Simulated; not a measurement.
# MnO (Manganosite): parallel and opposed starts

Does MnO (Manganosite) prefer parallel or opposed moments?

Program: an electronic-structure code. Level of theory: PBEsol with U = 4 eV on Mn d; plane-wave spin-polarised DFT, collinear, default PAW files, self-consistent single point. Results are calculated unless marked as measured.

## 1. Starting point

The structure is cubic, space group Fm-3m (No. 225). The conventional cell has a = 4.446 Å, b = 4.446 Å, c = 4.446 Å, α = 90.00°, β = 90.00°, γ = 90.00°. Mn has 6 O at 2.22 Å nearest. Nearest to O lie 6 Mn at 2.22 Å. Farther neighbours and most contacts between anions are not listed.

## 2. Order 1, typed as ferro +

The first start has every moment pointing the same way.

input.yaml

```yaml
crystal:
  lattice:
    - [0.0, 2.223, 2.223]
    - [2.223, 0.0, 2.223]
    - [2.223, 2.223, 0.0]
  atoms:
    - { symbol: Mn, position: [0.0, 0.0, 0.0], spin: 4.5 }
    - { symbol: O, position: [0.5, 0.5, 0.5] }
magnetization:
  spin_polarized: true
kpoints:
  mp_grid: { grid: [10, 10, 10] }
hamiltonian:
  xc: pbesol
  hubbard:
    sites: [{ species: Mn, l: d, u_eff: 4.0 }]
    projectors: ortho-atomic
scf:
  occupations: { method: fermi_dirac, width: 0.05 }
checkpoint:
  write: ground.run
  compress: false
  write_wavefunctions: false
  write_every: 100000
```

On the command line:

```console
dft run input.yaml --threads 4 --pin off --max-ram 8192MiB --backend cpu --events-out ev --progress --plain --runs-dir out
```

Numbers of over 12 decimals in the logs are rounded to 6 here.

Output:

```text
Engine: dft, aarch64-unknown-linux-gnu
Pseudopotentials: kind: paw
Pseudopotential: Mn, paw, valence charge 15, recommended cutoff 420 eV (normal), Mn.paw
Pseudopotential: O, paw, valence charge 6, recommended cutoff 420 eV (normal), O.paw
Functional definition: PBEsol
  exchange = pbesol_x
  correlation = pbesol_c
Crystal: 2 atoms, lattice volume = 21.971 Å³
Basis set: ecut = 420 eV, 411 PW (Γ)
Bands: 17, of which v1, the nominal top of the filled ones, is band 11 counted from 1 (10 counted from 0)
Symmetry: 48 space group operations
Space group: Fm-3m (ITA 225), of the structure as read, at distance tolerance 2.8e-5 Å
Magnetic group: BNS 225.116 (UNI 1618), of the structure as read, at distance tolerance 2.8e-5 Å
k-points: 47 of 1000
Non-local potential: Mn, projectors of the file, l = 0: 3, l = 1: 2, l = 2: 3, l = 3: 1
Non-local potential: O, projectors of the file, l = 0: 2, l = 1: 2, l = 2: 1
PAW form: soft (Blöchl's): semilocal exchange-correlation on the pseudo side does not see the compensation charge
PAW frozen core: Mn, regenerated for the run's functional, and the local potential with it (the file was generated under x = pbe(κ = 0.804, μ = 0.219515), c = pbe(β = 0.066725))
PAW frozen core: O, regenerated for the run's functional, and the local potential with it (the file was generated under x = pbe(κ = 0.804, μ = 0.219515), c = pbe(β = 0.066725))
PAW one-centre angular grid: Mn, 590 points (default); XC on 64 Gauss nodes
PAW one-centre angular grid: O, 110 points (default); XC on 64 Gauss nodes
Initial density: superposition of atomic densities (chi_scale 0.1, normalization cell, long waves kept (reshape's long-wave potential 0.00 eV rms))
Starting moments: Σ|m| = 4.5 μB on 1 of 2 sites
Initial wavefunctions: pseudopotential atomic-orbital guess
Functional: x = pbesol(κ = 0.804, μ = 0.123457), c = pbesol(β = 0.046)
SCF iter   1: F=—  HF=-4429.467604 eV  |F-HF|=—  |Δ(HF+E_count)|=         —  Δρ=1.09e-1 (↑1.09e-1 ↓8.72e-2)  dr2=6.15e0  dr2_m=2.62e-1  M=4.903 μB ∫|m|=4.903 μB  β_m=1.00  ethr=3.10e-3  ⟨swp⟩=3.6  Hψ=6504  notcnv=0
preconditioner: auto → none  [metal: Δε(μ)=0.059 eV  Ē_g=13.730 eV  σ=0.050 eV  W_gap=0.29  n_scr=8 (ndim 8)  ℏωp=28.6 eV  f_vac=0.000  D(μ)=0.68/eV (n_scr^D=0)  sad-step TF]
SCF iter   2: F=—  HF=-4428.616648 eV  |F-HF|=—  |Δ(HF+E_count)|=   8.51e-1  Δρ=5.45e-2 (↑5.45e-2 ↓1.97e-2)  dr2=9.52e-1  dr2_m=9.66e-2  M=5.000 μB ∫|m|=5.000 μB  β_m=1.00  ethr=3.10e-3  ⟨swp⟩=2.8  Hψ=3774  notcnv=0  defer=132
SCF iter   3: F=—  HF=-4428.457007 eV  |F-HF|=—  |Δ(HF+E_count)|=   1.60e-1  Δρ=1.58e-2 (↑1.58e-2 ↓1.02e-2)  dr2=1.18e-1  dr2_m=5.67e-3  M=5.000 μB ∫|m|=5.000 μB  β_m=1.00  ethr=3.10e-3  ⟨swp⟩=2.9  Hψ=3019  notcnv=0  defer=130
SCF iter   4: F=—  HF=-4428.519798 eV  |F-HF|=—  |Δ(HF+E_count)|=   6.28e-2  Δρ=8.62e-3 (↑8.62e-3 ↓4.63e-3)  dr2=1.08e-2  dr2_m=2.18e-3  M=5.000 μB ∫|m|=5.000 μB  β_m=1.00  ethr=5.61e-4  ⟨swp⟩=2.5  Hψ=2484  notcnv=0  defer=130
SCF iter   5: F=—  HF=-4428.567123 eV  |F-HF|=—  |Δ(HF+E_count)|=   4.73e-2  Δρ=1.75e-3 (↑8.27e-4 ↓1.75e-3)  dr2=4.44e-4  dr2_m=2.60e-4  M=5.000 μB ∫|m|=5.000 μB  β_m=0.30  ethr=5.12e-5  ⟨swp⟩=2.2  Hψ=3291  notcnv=0  defer=130
Mixer restart at iter 5: flushing history
spin-set hold released at iteration 5 (site moments contracting): the magnetisation degrees of freedom join the quasi-Newton model from the next iteration; the mixer history was flushed
SCF iter   6: F=—  HF=-4428.582655 eV  |F-HF|=—  |Δ(HF+E_count)|=   1.55e-2  Δρ=1.08e-3 (↑9.10e-4 ↓1.08e-3)  dr2=1.50e-4  dr2_m=1.44e-4  M=5.000 μB ∫|m|=5.000 μB  β_m=0.65  ethr=2.11e-6  ⟨swp⟩=2.1  Hψ=2154  notcnv=0  defer=130
SCF iter   7: F=—  HF=-4428.598067 eV  |F-HF|=—  |Δ(HF+E_count)|=   1.54e-2  Δρ=1.36e-3 (↑9.83e-4 ↓1.36e-3)  dr2=1.01e-3  dr2_m=9.83e-6  M=5.000 μB ∫|m|=5.000 μB  β_m=0.48  ethr=7.13e-7  ⟨swp⟩=2.0  Hψ=2713  notcnv=0  defer=130
SCF iter   8: F=—  HF=-4428.597816 eV  |F-HF|=—  |Δ(HF+E_count)|=   2.51e-4  Δρ=1.82e-4 (↑1.82e-4 ↓1.19e-4)  dr2=7.43e-7  dr2_m=4.48e-6  M=5.000 μB ∫|m|=5.000 μB  β_m=0.54  ethr=7.13e-7  ⟨swp⟩=2.0  Hψ=2080  notcnv=0  defer=130
SCF iter   9: F=—  HF=-4428.597818 eV  |F-HF|=—  |Δ(HF+E_count)|=   1.61e-6  Δρ=9.80e-5 (↑8.30e-5 ↓9.80e-5)  dr2=2.75e-7  dr2_m=1.54e-6  M=5.000 μB ∫|m|=5.000 μB  β_m=0.77  ethr=4.76e-10  ⟨swp⟩=3.0  Hψ=3872  notcnv=0
SCF iter  10: F=—  HF=-4428.597819 eV  |F-HF|=—  |Δ(HF+E_count)|=   1.05e-6  Δρ=4.82e-5 (↑4.82e-5 ↓3.54e-5)  dr2=3.66e-7  dr2_m=2.19e-7  M=5.000 μB ∫|m|=5.000 μB  β_m=0.63  ethr=1.31e-9  ⟨swp⟩=2.0  Hψ=2456  notcnv=0  defer=130
SCF iter  11: F=-4428.597819 eV  HF=-4428.597819 eV  |F-HF|=3.38e-9  |Δ(HF+E_count)|=   1.10e-7  Δρ=8.77e-6 (↑8.77e-6 ↓8.54e-6)  dr2=3.28e-9  dr2_m=1.34e-8  M=5.000 μB ∫|m|=5.000 μB  ethr=4.76e-10  ⟨swp⟩=1.1  Hψ=4303  notcnv=0
SCF 1 converged in 11 iterations: F = -4428.597819 eV  dr2 = 3.28e-9
  greatest PAW one-centre occupation: 1.004 electrons in one spin orbital (limit 2), on the Mn atom at site 0 (counted from 0), in its partial waves of l = 1
SCF converged after 11 iterations
Magnetization: 5.0000 μB (13.0000 up, 8.0000 down)
Absolute magnetization: 5.0000 μB (∫|ρ↑−ρ↓|, with the PAW one-centre terms)
Spin contamination: 0.0052 ħ² per cell (⟨S²⟩ above its minimum at these occupations)
Per-site moments (μB) at R_I (Å): [(4.268984, 0.9169875), (0.175615, 0.9169875)]
Free energy (F): -4428.597819 eV
Harris-Foulkes:  -4428.597819 eV  (|F-HF|=3.38e-9)
Internal energy: -4428.597569 eV  (E = F + TS)
E sigma→0 (E₀):  -4428.597694 eV
Entropy (-TS):   -0.000250 eV (-0.125 meV/atom)
Fermi energy:    12.854378 eV
--- Per-component energies (eV) ---
  E_band       = -258.041999
  E_kinetic    = 472.886130
  E_local      = -2230.011531  (includes V_loc(G=0)·N_el)
  E_nonlocal   = 305.052765
  E_hartree    = 891.305853
  E_xc         = -182.601774
  E_vxc        = -234.458033  (∫ρ·V_xc dr)
  E_hubbard    = 0.567235  (on-site DFT+U / exact-exchange correction)
  E_vhub       = -9.418304  (the Hubbard potential's part of the band-sum identity)
  E_paw        = -1430.511068  (= ΣΔE_a)
  E_vpaw       = -344.703939  (= ΣTr[D̂ρ^β])
  E_aug_tail   = 0.002402  (compensation charges beyond the density's cutoff)
  E_ewald      = -2255.492519
  E_core_change = 0.204938  (= ΣΔE_core)
  E_smearing   = -0.000250  (= −TS)
  E_closure    = 0.000000  (closes the sum)
  Σ components = -4428.597819   (vs F -4428.597819, Δ=0.00e0)
Occupation matrices written to <dir>
```

Elapsed: 1.1 s, on 4 threads of Arm Neoverse V1, shared host; peak memory 0.3 GiB; 3.1 s of CPU time.

Reading the cycles: dr2 is the Hartree energy of the density residual (eV), the measure of convergence; HF is the Harris–Foulkes estimate of the energy, which meets the free energy F at convergence.

Site moment by atom:

```tsv
atom	site moment (μB)
Mn1	4.27
O2	0.18
```

The run ends ferromagnetic, with moments up to 4.27 μB.

## 3. Order 2, typed as antiferro q=(0,1/2,1/2) +−

Wavevectors q are in fractions of the reciprocal vectors of the first cell as typed.

Opposed moments come next; the k mesh has the same density, so that energies compare.

The shells start from the occupation matrices of the lowest run so far, in the hope that the orders share one orbital state.

This order needs a doubled cell of 4 atoms.

input.yaml

```yaml
crystal:
  lattice:
    - [0.0, 2.223, 2.223]
    - [4.446, 0.0, 4.446]
    - [4.446, 2.223, 2.223]
  atoms:
    - { symbol: Mn, position: [0.0, 0.0, 0.0], spin: 4.5 }
    - { symbol: Mn, position: [0.0, 0.5, 0.0], spin: -4.5 }
    - { symbol: O, position: [0.5, 0.0, 0.5] }
    - { symbol: O, position: [0.5, 0.5, 0.5] }
magnetization:
  spin_polarized: true
kpoints:
  mp_grid: { grid: [10, 5, 10] }
hamiltonian:
  xc: pbesol
  hubbard:
    occupation_matrices:
      a0_more:
        matrix:
          - [0.9946, 0.0, 0.0, 0.0, 0.0]
          - [0.0, 0.998, 0.0, 0.0, 0.0]
          - [0.0, 0.0, 0.998, 0.0, 0.0]
          - [0.0, 0.0, 0.0, 0.9946, 0.0]
          - [0.0, 0.0, 0.0, 0.0, 0.998]
      a0_less:
        matrix:
          - [0.0972, 0.0, 0.0, 0.0, 0.0]
          - [0.0, 0.0322, 0.0, 0.0, 0.0]
          - [0.0, 0.0, 0.0322, 0.0, 0.0]
          - [0.0, 0.0, 0.0, 0.0972, 0.0]
          - [0.0, 0.0, 0.0, 0.0, 0.0322]
    sites:
      - { site: 0, l: d, u_eff: 4.0, starting_ns: [{ spin: up, occupation_matrix: a0_more }, { spin: down, occupation_matrix: a0_less }] }
      - { site: 1, l: d, u_eff: 4.0, starting_ns: [{ spin: up, occupation_matrix: a0_less }, { spin: down, occupation_matrix: a0_more }] }
    projectors: ortho-atomic
scf:
  occupations: { method: fermi_dirac, width: 0.05 }
  lower_state_search: "off"
checkpoint:
  write: ground.run
  compress: false
  write_wavefunctions: false
  write_every: 100000
output:
  write_density: true
  write_potential: true
  elf: true
  volumetric_format: npy
```

Output:

```text
basis.fft_grid_basis auto: the FFT boxes are laid along the combinations [[1, 0, 0], [-1, 1, 0], [0, -1, 1]] of the cell's own vectors, 3.144, 5.445 and 3.144 Å long. The dense box has 24×40×24 points. Along the cell's own vectors, as sized, it would have 24×45×40, 1.88 times as many. basis.fft_grid_basis: typed keeps the cell's own vectors: state it where this run's energies or levels are differenced outside the eng [...]
[...]
Crystal: 4 atoms, lattice volume = 43.942 Å³
Basis set: ecut = 420 eV, 855 PW (Γ), FFT grids on a1, −a1+a2, −a2+a3
Bands: 31, of which v1, the nominal top of the filled ones, is band 21 counted from 1 (20 counted from 0)
Symmetry: 16 space group operations
[...]
k-points: 63 of 500
[...]
Starting moments: Σ|m| = 9 μB on 2 of 4 sites
Starting magnetic order: antiferromagnet; a translation exchanges its spin sublattices: spin-degenerate at every k-point
[...]
SCF iter   1: F=—  HF=-8859.170876 eV  |F-HF|=—  |Δ(HF+E_count)|=         —  Δρ=9.80e-2 (↑9.80e-2 ↓9.80e-2)  dr2=1.26e1  dr2_m=4.08e-1  M=0.000 μB ∫|m|=9.270 μB  β_m=1.00  ethr=3.10e-3  ⟨swp⟩=4.3  Hψ=6624  notcnv=0  defer=2
[...]
spin=Collinear: Kerker preconditioning applied to the charge; magnetization (m = ρ↑ − ρ↓) channel mixes plain (no charge-response kernel on spin).
SCF iter   2: F=—  HF=-8857.320395 eV  |F-HF|=—  |Δ(HF+E_count)|=    1.85e0  Δρ=4.00e-2 (↑4.00e-2 ↓4.00e-2)  dr2=1.77e0  dr2_m=1.93e-1  M=0.000 μB ∫|m|=9.571 μB  β_m=1.00  ethr=3.10e-3  ⟨swp⟩=3.0  Hψ=4312  notcnv=0  defer=176
[...]
SCF iter  11: F=-8857.293855 eV  HF=-8857.293855 eV  |F-HF|=2.00e-9  |Δ(HF+E_count)|=   1.49e-7  Δρ=6.78e-6 (↑6.78e-6 ↓6.78e-6)  dr2=7.86e-9  dr2_m=1.49e-8  M=0.000 μB ∫|m|=9.655 μB  ethr=2.38e-10  ⟨swp⟩=2.1  Hψ=6219  notcnv=0
SCF 1 converged in 11 iterations: F = -8857.293855 eV  dr2 = 7.86e-9
[...]
SCF converged after 11 iterations
Magnetization: 0.0000 μB (21.0000 up, 21.0000 down)
Absolute magnetization: 9.6549 μB (∫|ρ↑−ρ↓|, with the PAW one-centre terms)
[...]
Per-site moments (μB) at R_I (Å): [(4.256616, 0.9169875), (-4.256616, 0.9169875), (-0.058200, 0.9169875), (0.058200, 0.9169875)]
Free energy (F): -8857.293855 eV
[...]
Internal energy: -8857.293819 eV  (E = F + TS)
E sigma→0 (E₀):  -8857.293837 eV
Entropy (-TS):   -0.000035 eV (-0.009 meV/atom)
Fermi energy:    13.054102 eV
[...]
--- Specified on-site occupations, and those of the state reported ---
  electrons in the specified blocks: 10.5484 specified, 10.5501 found
  site 0 (l=d) ↓: largest change of an orbital's occupation 0.0037; electrons 0.2910 specified, 0.2980 found; spectral distance 0.0055
  site 1 (l=d) ↑: largest change of an orbital's occupation 0.0037; electrons 0.2910 specified, 0.2980 found; spectral distance 0.0055
[...]
--- Band table (eV; the first three rows and the last of 126) ---
  k-point 0 ↑: bands = [... 17 lower, 8.9630, 10.0418, 10.0475, 10.0475, 13.2720, 14.9837, 16.5148, 16.5629, ... 6 higher]
  k-point 1 ↑: bands = [... 17 lower, 9.3829, 9.5809, 10.3054, 10.3563, 13.9623, 15.1605, 16.6507, 16.6676, ... 6 higher]
  k-point 2 ↑: bands = [... 17 lower, 9.3585, 9.6249, 11.0086, 11.0325, 15.1845, 15.6313, 16.6703, 16.7598, ... 6 higher]
  k-point 62 ↓: bands = [... 17 lower, 9.2506, 9.5053, 9.5053, 11.0321, 16.1289, 16.1289, 16.9013, 17.5132, ... 6 higher]
Occupation matrices written to <dir>
```

It took 2 s on 4 threads; peak memory 0.44 GiB; 7 s of CPU time.

Site moment by atom:

```tsv
atom	site moment (μB)
Mn1	4.26
Mn2	-4.26
O3	-0.06
O4	0.06
```

The run ends antiferromagnetic, with moments up to 4.26 μB, 24.6 meV an atom below the first run in free energy.

## 4. Run 3 (antiferro q=(0,0,1/2) +−)

A self-consistent run from these starting moments shows which magnetic state they lead to.

To compare like with like, the orbital state of the lowest run so far is carried over.

This order needs a doubled cell of 4 atoms.

This run holds the same structure in another cell (b 6.288 → 3.144 Å, c 5.445 → 6.288 Å, α 30.0 → 60.0°, β 54.7 → 60.0°).

input.yaml

```yaml
crystal:
  lattice:
    - [0.0, 2.223, 2.223]
    - [2.223, 0.0, 2.223]
    - [4.446, 4.446, 0.0]
  atoms:
    - { symbol: Mn, position: [0.0, 0.0, 0.0], spin: 4.5 }
    - { symbol: Mn, position: [0.0, 0.0, 0.5], spin: -4.5 }
    - { symbol: O, position: [0.5, 0.5, 0.25] }
    - { symbol: O, position: [0.5, 0.5, 0.75] }
magnetization:
  spin_polarized: true
kpoints:
  mp_grid: { grid: [10, 10, 5] }
hamiltonian:
  xc: pbesol
  hubbard:
    occupation_matrices:
      a0_more:
        matrix:
          - [0.9945, 0.0, 0.0, -0.0001, 0.0]
          - [0.0, 0.9949, 0.0, 0.0, 0.0]
          - [0.0, 0.0, 0.998, 0.0, 0.0]
          - [-0.0001, 0.0, 0.0, 0.9946, 0.0]
          - [0.0, 0.0, 0.0, 0.0, 0.9949]
      a0_less:
        matrix:
          - [0.0976, 0.0, 0.0, 0.0009, 0.0]
          - [0.0, 0.0359, 0.0, 0.0, 0.0]
          - [0.0, 0.0, 0.0321, 0.0, 0.0]
          - [0.0009, 0.0, 0.0, 0.0965, 0.0]
          - [0.0, 0.0, 0.0, 0.0, 0.0359]
    sites:
      - { site: 0, l: d, u_eff: 4.0, starting_ns: [{ spin: up, occupation_matrix: a0_more }, { spin: down, occupation_matrix: a0_less }] }
      - { site: 1, l: d, u_eff: 4.0, starting_ns: [{ spin: up, occupation_matrix: a0_less }, { spin: down, occupation_matrix: a0_more }] }
    projectors: ortho-atomic
scf:
  occupations: { method: fermi_dirac, width: 0.05 }
  lower_state_search: "off"
checkpoint:
  write: ground.run
  compress: false
  write_wavefunctions: false
  write_every: 100000
```

Output:

```text
[...]
Free energy (F): -8857.335969 eV
[...]
Internal energy: -8857.335969 eV  (E = F + TS)
E sigma→0 (E₀):  -8857.335969 eV
Fermi energy:    12.564036 eV
[...]
--- Specified on-site occupations, and those of the state reported ---
  electrons in the specified blocks: 10.5498 specified, 10.5890 found
[...]
Occupation matrices written to <dir>
[key lines of the parts left out:]
SCF converged after 11 iterations
Magnetization: -0.0000 μB (21.0000 up, 21.0000 down)
```

It took 12 s on 4 threads; peak memory 0.82 GiB; 47 s of CPU time.

Site moment by atom:

```tsv
atom	site moment (μB)
Mn1	4.23
Mn2	-4.23
O3	0.00
O4	0.00
```

The run ends antiferromagnetic, with moments up to 4.23 μB, 35.1 meV an atom below the first run in free energy.

(Continued in part 2 of 2.)

[Logs and program files are shortened in this print: banners, set-up blocks, solver, clock and traceback lines can be left out without a mark of their own.]

[Logs are printed without paths, hosts, clocks, repeated set-up lines and the standing remarks that a program may print on its own settings, such as how far it seeks lower states.]

[Hosts, paths, dates, database ids (printed as entryN), source tags and the programs' standing remarks are cut or masked in the printed files.]

[Where a cell is said to come from a database of computed structures, the database is the Materials Project.]
